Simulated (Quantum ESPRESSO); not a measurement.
# CdSe: electronic free energy of the static lattice less the lowest against volume, fitted and tested on a withheld row

System: CdSe, 1 Cd and 1 Se in the cell, space group F-43m. From the study “CdSe (F-43m): phonon frequency against volume, with a fit”.

Method: DFT LDA, scalar-relativistic, plane waves, GBRV ultrasoft pseudopotentials (Quantum ESPRESSO 7.5). Settings shared by all rows: cutoff 50 Ry, 10×10×10 k-mesh, fixed occupations, SCF threshold 1.00e-12 Ry.

Each row is one run; the cell is scaled evenly and the fractional positions agree within 0.0002.

Results; the value marked ? is withheld (times on 4 MPI ranks of Arm Neoverse V2, shared host):

```csv
volume (Å³/atom),electronic free energy of the static lattice less the lowest (meV/atom),time
25.338,27.19,9.5 s
26.147,8.13,9.8 s
26.955,0.00,11 s
27.764,?,12 s
28.573,10.10,13 s
```

What electronic free energy of the static lattice less the lowest should the row at volume = 27.764 Å³/atom hold? Fit a suitable law to the other rows.

**Law.** Energy against volume follows the Birch–Murnaghan form, which is a polynomial in the Eulerian strain: second order (which fixes B′ at 4), a parabola in t = (V/26.955)^(−2/3) − 1. In symbols, E = c0 + c1 t + c2 t², with electronic free energy of the static lattice less the lowest in meV/atom.

**Fit.** Least squares on 4 rows gives c0 = -0.034836, c1 = 167.41 and c2 = 11372.1.

```csv
volume (Å³/atom),t,computed,fit,computed − fit
25.338,0.042105,27.19,27.174,0.016
26.147,0.020497,8.13,8.174,-0.044
26.955,0,0.00,-0.035,0.035
28.573,-0.038117,10.10,10.106,-0.006
```

The slope vanishes at t = -0.007361, so the minimum lies at V = 26.955 × (1 + t)^(−3/2) = 27.26 Å³/atom. There B = V d²E/dV² = (4/9)(1 + t)² (d²E/dt²) / V = 58.6 GPa.

**Prediction.** At volume = 27.764 Å³/atom, t = -0.019521, so the law predicts 1.031 meV/atom. The computed value is 1.18 meV/atom, 0.149 above the prediction. The row lies between fitted rows, so this is an interpolation.

So the prediction fails: the law follows the fitted rows but not this one.

[Host names and launcher messages were left out of these logs when they were recorded.]

[Logs are printed without paths, hosts, clocks, repeated set-up lines and the standing remarks that a program may print on its own settings, such as how far it seeks lower states.]

[Hosts, paths, dates, database ids (printed as entryN), source tags and the programs' standing remarks are cut or masked in the printed files.]
